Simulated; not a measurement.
**Carriers in AcClO**

Wanted: the gap, valleys, effective masses and constant-relaxation-time transport of AcClO.

Main program and level: unnamed code; DFT LDA, scalar-relativistic, plane waves, PAW.

Most raw output is cut from this account.

The database entry behind the starting cell is an old determination (1949), so it need not match the best structure at ambient conditions.

## Step 1: The structure

It takes space group P4/nmm (No. 129, tetragonal). Conventional cell: a = 4.250 Å, b = 4.250 Å, c = 7.080 Å, α = 90.00°, β = 90.00°, γ = 90.00°. Nearest to Ac lie 4 O at 2.48 Å and 6 Cl at 3.26 to 3.82 Å. Nearest to Cl lie 6 Ac at 3.26 to 3.82 Å and 4 O at 3.32 Å. Nearest to O lie 4 Ac at 2.48 Å. Farther neighbours and most contacts between anions are not listed.

## Step 2: A first look on a coarse mesh

A cheap first run: it tells metal from semiconductor and sets the mesh and the occupations of what follows.

Input file input.yaml:

```yaml
crystal:
  lattice:
    - [4.25, 0.0, 0.0]
    - [0.0, 4.25, 0.0]
    - [0.0, 0.0, 7.08]
  atoms:
    - { symbol: Ac, position: [0.0, 0.5, 0.18] }
    - { symbol: Ac, position: [0.5, 0.0, 0.82] }
    - { symbol: Cl, position: [0.0, 0.5, 0.64] }
    - { symbol: Cl, position: [0.5, 0.0, 0.36] }
    - { symbol: O, position: [0.0, 0.0, 0.0] }
    - { symbol: O, position: [0.5, 0.5, 0.0] }
kpoints:
  mp_grid: { grid: [4, 4, 4] }
hamiltonian:
  xc: lda
scf:
  occupations: { method: gaussian, width: 0.05 }
output:
  forces: true
  stress: true
  eigenvalues: true
```

Command:

```bash
$ dft run input.yaml --threads 16 --pin off --max-ram 61440MiB --backend cuda --events-out ev --progress --plain --runs-dir out --max-vram 78GiB
```

The job ended after 1.6 s (1 × NVIDIA GB200 with 16 threads of Arm Neoverse V2, shared host; peak memory 1.1 GiB; 4.3 s of CPU time).

A gap read on the k-mesh alone can miss the band edges.

Numbers from this step:

| Property | Result |
| --- | --- |
| free energy | -34565.3961 eV |
| pressure | -4.701 GPa |
| energy per atom | -5760.8993 eV |
| volume per atom | 21.31 Å³/atom |
| VBM k | 0.25, 0.25, 0 |
| CBM k | 0, 0, 0 |
| gap on the ground-state mesh | 4.063 eV |
| direct gap on the ground-state mesh | 4.084 eV |

Force by atom:

```
atom  x (eV/Å)  y (eV/Å)  z (eV/Å)   size
 Ac1     0.000     0.000    -0.545  0.545
 Ac2     0.000     0.000     0.545  0.545
 Cl3     0.000     0.000    -0.217  0.217
 Cl4     0.000     0.000     0.217  0.217
  O5     0.000     0.000     0.000  0.000
  O6     0.000     0.000     0.000  0.000
```

The cell starts stretched (-4.7 GPa), and the mesh shows a gap of 4.06 eV.

## Step 3: The cell as tabulated

The cell keeps its given size, so that the results do not carry the functional's error in volume. The ions relax in it.

input.yaml, the sections that differ from step 2:

```yaml
kpoints:
  mp_grid: { grid: [6, 6, 4] }
scf:
  occupations: { method: gaussian, width: 0.02 }
output:
  forces: true
  stress: true
  eigenvalues: true
  populations: true
relax:
  adjacent_minimum: "off"
  f_tol: 0.001
  max_steps: 60
# crystal, hamiltonian: as in step 2
```

Run time: 10 s. Hardware: 1 × NVIDIA GB200 with 16 threads; peak memory 1.2 GiB.

Relaxation path:

```
step  energy less that of the first step (eV)  largest force component (eV/Å)
   1                                   0.0000                          0.5442
   2                                   0.1284                          1.6497
   3                                  -0.0245                          0.0570
   4                                  -0.0253                          0.0267
   5                                  -0.0256                          0.0007
   6                                  -0.0256                          0.0007
```

Relaxation step 2 was tried and not accepted.

Forces are held to the 16 operations that the run works with; a distortion that breaks them can't arise in this run.

The atoms that moved most (Å):

```
atom     dx     dy      dz  length
 Cl3  0.000  0.000  -0.049   0.049
 Cl4  0.000  0.000   0.049   0.049
 Ac2  0.000  0.000   0.027   0.027
 Ac1  0.000  0.000  -0.027   0.027
```

This step gave:

- free energy: -34565.4221 eV
- pressure: -3.972 GPa
- energy per atom: -5760.9037 eV
- VBM k: 0.1667, 0.1667, 0
- gap on the ground-state mesh: 4.330 eV
- direct gap on the ground-state mesh: 4.330 eV

The relaxation ends 4.3 meV an atom lower, with a largest force component of 7.0e-4 eV/Å.

## Step 4: Bands over the whole zone

Transport needs the bands over the whole zone. They are solved at fixed density on 10×10×6 points, with empty bands.

Input file input.yaml:

```yaml
crystal:
  lattice:
    - [4.25, 0.0, 0.0]
    - [0.0, 4.25, 0.0]
    - [0.0, 0.0, 7.08]
  atoms:
    - { symbol: Ac, position: [0.0, 0.5, 0.1761657169] }
    - { symbol: Ac, position: [0.5, 0.0, 0.8238342831] }
    - { symbol: Cl, position: [0.0, 0.5, 0.6330502621] }
    - { symbol: Cl, position: [0.5, 0.0, 0.3669497379] }
    - { symbol: O, position: [0.0, 0.0, 0.0] }
    - { symbol: O, position: [0.5, 0.5, 0.0] }
kpoints:
  mp_grid: { grid: [6, 6, 4] }
  band_path:
    path:
      - [[0.0, 0.0, 0.0], [0.0, 0.5, 0.0], [0.5, 0.5, 0.0], [0.0, 0.0, 0.0], [0.0, 0.0, 0.5], [0.0, 0.5, 0.5], [0.5, 0.5, 0.5], [0.0, 0.0, 0.5]]
      - [[0.0, 0.5, 0.0], [0.0, 0.5, 0.5]]
      - [[0.5, 0.5, 0.0], [0.5, 0.5, 0.5]]
    npoints: 8
hamiltonian:
  xc: lda
scf:
  occupations: { method: gaussian, width: 0.01 }
  n_extra_bands: 12
output:
  eigenvalues: true
  boltztrap: { nscf_kmesh: [10, 10, 6] }
checkpoint:
  read: start.run
  write: ck
  compress: false
  write_wavefunctions: false
  write_every: 100000
```

Elapsed: 3.7 s, on 1 × NVIDIA GB200 with 16 threads; peak memory 1.2 GiB; 5 s of CPU time.

Electronic bands along the path, in eV, zero at the Fermi level of the run; v1 is the highest filled band, c1 the lowest empty one:

```
    point     v4     v3     v2     v1    c1    c2    c3    c4
        Γ  -3.24  -2.57  -2.17  -2.17  2.17  2.64  3.51  3.85
  halfway  -3.29  -2.77  -2.52  -2.50  3.15  3.68  3.70  4.05
        X  -3.20  -3.20  -2.61  -2.61  3.43  3.43  3.85  3.85
  halfway  -2.77  -2.77  -2.47  -2.47  3.63  3.63  4.01  4.01
        M  -2.87  -2.87  -2.32  -2.32  3.77  3.77  4.57  4.57
  halfway  -3.07  -3.01  -2.73  -2.16  3.67  3.81  3.96  4.01
        Γ  -3.24  -2.57  -2.17  -2.17  2.17  2.64  3.51  3.85
  halfway  -3.16  -2.81  -2.22  -2.22  2.41  3.03  3.81  3.90
        Z  -3.06  -3.06  -2.29  -2.29  3.00  3.09  3.70  3.96
  halfway  -3.38  -2.53  -2.47  -2.16  3.35  3.63  4.11  4.21
        R  -2.80  -2.80  -2.64  -2.64  3.49  3.49  4.60  4.60
  halfway  -2.75  -2.75  -2.43  -2.43  3.97  3.97  4.64  4.64
        A  -2.66  -2.66  -2.34  -2.34  4.34  4.34  4.49  4.49
  halfway  -2.92  -2.59  -2.41  -2.18  3.91  4.03  4.27  4.35
        Z  -3.06  -3.06  -2.29  -2.29  3.00  3.09  3.70  3.96
jump to X  -3.20  -3.20  -2.61  -2.61  3.43  3.43  3.85  3.85
  halfway  -2.96  -2.96  -2.62  -2.62  3.46  3.46  4.29  4.29
        R  -2.80  -2.80  -2.64  -2.64  3.49  3.49  4.60  4.60
jump to M  -2.87  -2.87  -2.32  -2.32  3.77  3.77  4.57  4.57
  halfway  -2.87  -2.87  -2.33  -2.33  4.06  4.06  4.44  4.44
        A  -2.66  -2.66  -2.34  -2.34  4.34  4.34  4.49  4.49
```

The path shows a nearly direct (within 0.01 eV) gap of 4.32 eV (valence top between Z and R, conduction bottom at Γ).

## Step 5: Locating the extrema

An extremum need not lie on a mesh point. Small steps around each candidate give slope and curvature, and a Newton step moves towards the true extremum.

input.yaml, the sections that differ from step 4:

```yaml
kpoints:
  mp_grid: { grid: [6, 6, 4] }
output:
  eigenvalues: true
  eigenstates:
    kpoints:
      - [0.0, 0.2, -0.5]
      - [0.05, 0.2, -0.5]
      - [0.0, 0.25, -0.5]
      - [0.0, 0.2, -0.416705882]
      - [0.035355339, 0.235355339, -0.5]
      - [0.035355339, 0.164644661, -0.5]
      - [0.035355339, 0.2, -0.441102165]
      - [0.035355339, 0.2, -0.558897835]
      [... 30 more points cut here ...]
# crystal, hamiltonian, scf, checkpoint: as in step 4
```

Elapsed: 3.1 s, on 1 × NVIDIA GB200 with 16 threads; peak memory 1.1 GiB; 3.9 s of CPU time.

## Step 6: Search between mesh points

input.yaml, the sections that differ from step 5:

```yaml
output:
  eigenvalues: true
  eigenstates:
    kpoints:
      - [0.0, 0.221629713, -0.5]
      - [0.016666667, 0.221629713, -0.5]
      - [0.0, 0.23829638, -0.5]
      - [0.0, 0.221629713, -0.472235294]
      - [0.011785113, 0.233414826, -0.5]
      - [0.011785113, 0.2098446, -0.5]
      - [0.011785113, 0.221629713, -0.480367388]
      - [0.011785113, 0.221629713, -0.519632612]
      [... 30 more points cut here ...]
# crystal, kpoints, hamiltonian, scf, checkpoint: as in step 5
```

Elapsed: 3 s, on 1 × NVIDIA GB200 with 16 threads; peak memory 1.1 GiB; 4 s of CPU time.

## Step 7: Effective masses

Central differences along 13 directions give the curvature at each extremum. Two step lengths are used, which the caption names.

input.yaml, the sections that differ from step 6:

```yaml
output:
  eigenvalues: true
  eigenstates:
    kpoints:
      - [0.0, 0.0, 0.0]
      - [0.005411268, 0.0, 0.0]
      - [0.0, 0.005411268, 0.0]
      - [0.0, 0.0, 0.009014536]
      - [0.003826344, 0.003826344, 0.0]
      - [0.003826344, -0.003826344, 0.0]
      - [0.003826344, 0.0, 0.00637424]
      - [0.003826344, 0.0, -0.00637424]
      [... 151 more points cut here ...]
# crystal, kpoints, hamiltonian, scf, checkpoint: as in step 6
```

Elapsed: 3.5 s, on 1 × NVIDIA GB200 with 16 threads; peak memory 1.2 GiB; 8.2 s of CPU time.

This step gave:

```
gap                             : 4.315 eV
least direct gap at the extrema : 4.330 eV
```

Principal masses from central differences at 0.008 and 0.03 1/Å; none where several bands meet, where no mass tensor could be fitted or where the gap at the point is too small for a parabola. Band extrema:

```
      band          point      k1      k2    k3  valleys in the zone  degeneracy  E - E_VBM (eV)  direct gap there (eV)  m1 (m_e)  m2 (m_e)  m3 (m_e)  DOS mass of one valley (m_e)  conductivity mass (m_e)  non-parabolicity (1/eV)
conduction        (0,0,0)       0       0     0                    1           1           4.315                   4.33     0.455     0.455     0.756                         0.539                    0.525                        -
   valence  (0,0.22,-0.5)       0  0.2224  -0.5                    4           1               0                    5.5       1.1      1.75      2.82                          1.76                     1.64                        -
   valence  (0.24,0.24,0)  0.2413  0.2413     0                    4           1         -0.0113                  5.846      0.61      10.1        13                           4.3                     1.65                        -
```

Cartesian directions of the cell. Directional masses, by row:

```
      band          point  branch from the edge  offset from the edge (eV)  m along 100 (m_e)  m along 010 (m_e)  m along 001 (m_e)  m along 110 (m_e)  m along 101 (m_e)  m along 011 (m_e)  m along 111 (m_e)
conduction        (0,0,0)                     1                          0              0.455              0.455              0.756              0.455              0.568              0.568              0.525
   valence  (0,0.22,-0.5)                     1                          0               2.82                1.1               1.75               1.59               2.16               1.36               1.64
   valence  (0.24,0.24,0)                     1                          0               1.15               1.15               12.7               10.1               2.11               2.11               10.8
```

The refined gap is 4.315 eV, 15 meV under the value on the ground-state mesh, which misses an extremum. Spin–orbit coupling is left out, and with these heavy atoms it can move the edges and change the masses.

(Continued in part 2 of 2.)

[Launcher and loader lines and one remark on files are left out of these logs.]

[Logs are printed without paths, hosts, clocks, repeated set-up lines and the standing remarks that a program may print on its own settings, such as how far it seeks lower states.]

[Hosts, paths, dates, database ids (printed as entryN), source tags and the programs' standing remarks are cut or masked in the printed files.]
